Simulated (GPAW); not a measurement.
Records of electronic-structure calculations.

```cif
data_na3p
_symmetry_space_group_name_H-M 'P6_3/mmc'
_symmetry_Int_Tables_number 194
_cell_length_a 4.9800
_cell_length_b 4.9800
_cell_length_c 8.7970
_cell_angle_alpha 90.000
_cell_angle_beta 90.000
_cell_angle_gamma 120.000
_cell_volume 188.94
loop_
_atom_site_label
_atom_site_type_symbol
_atom_site_symmetry_multiplicity
_atom_site_Wyckoff_symbol
_atom_site_fract_x
_atom_site_fract_y
_atom_site_fract_z
_atom_site_occupancy
Na1 Na 2 b 0.00000 0.00000 0.25000 1
Na2 Na 4 f 0.33333 0.66667 0.58300 1
P1 P 2 c 0.33333 0.66667 0.25000 1
_calc_subject 'How the form of the self-energy moves the gap of Na3P (P6_3/mmc)'
_calc_method 'DFT, LDA, plane waves, PAW (and 3 further levels or steps)'
_calc_program 'GPAW 26.7.0'
_calc_settings_of_one_run 'cutoff 450 eV, GPAW PAW setups 1.2.1 data release, 3×3×1 k-mesh, nbands 645'
_calc_notes 'The cell and positions come from the Crystallography Open Database and are kept as given unless a step says otherwise. Bands and cutoff are finite, so the gap is not at the basis limit. The miss can reach some tenths of an eV and take either sign; the mesh is an error of its own. The program warns of a poor linear fit in the extrapolation of some level, so the extrapolated values are rough. The 3×3×1 mesh is coarse for this cell, which bears on the long-range parts of exchange and screening. Mesh or cutoff lie under what a gap needs, so these runs test behaviour and cost; their gaps are not to be quoted.'
_calc_g0w0_godby_needs_plasmon_pole '0.847 eV'
_calc_one_shot_hse06 '1.190 eV'
_calc_g0w0_extrapolated_in_the_cutoff '0.972 eV'
_calc_one_shot_pbe0 '1.785 eV'
_calc_g0w0_full_frequency_hilbert_transform '0.871 eV'
_calc_known_limits 'not at the basis limit; coarse k mesh'
```

Measured cost of this study's runs, whether or not they are used above (GPAW, Na3P, 8 atoms, cutoff 450 eV), on shared hosts:

| run | level | k-mesh | bands | screening cutoff | frequencies | hardware | wall time |
| --- | --- | --- | --- | --- | --- | --- | --- |
| SCF | LDA | 6×6×4 | – | – | – | 4 MPI ranks of Arm Neoverse V1 | 20 s |
| states at fixed density | LDA | 3×3×1 | 645 | – | – | 3 MPI ranks of Arm Neoverse V1 | 68 s |
| G0W0 | LDA | 3×3×1 | 295 | 78 eV | plasmon pole | 4 MPI ranks of Arm Neoverse V1 | 32 s |
| hybrid levels | HSE06 on LDA | 3×3×1 | – | – | – | 4 MPI ranks of Arm Neoverse V1 | 3 s |
| G0W0 | LDA | 3×3×1 | – | 130 eV | plasmon pole | 4 MPI ranks of Arm Neoverse V1 | 3.8 min |
| hybrid levels | PBE0 on LDA | 3×3×1 | – | – | – | 4 MPI ranks of Arm Neoverse V1 | 3 s |
| G0W0 | LDA | 3×3×1 | 295 | 78 eV | full frequency | 4 MPI ranks of Arm Neoverse V1 | 2.9 min |

Each time is that of one step. Some steps read the files of earlier runs, which need not all be listed here.

[Paths, hosts, dates, memory and timing lines, banners, echoed tables and standing remarks are left out of the program output.]

[Logs are printed without paths, hosts, clocks, repeated set-up lines and the standing remarks that a program may print on its own settings, such as how far it seeks lower states.]

[Runs of the session that timed out or met a known fault of the program may be left out.]

[Hosts, paths, dates, database ids (printed as entryN), source tags and the programs' standing remarks are cut or masked in the printed files.]
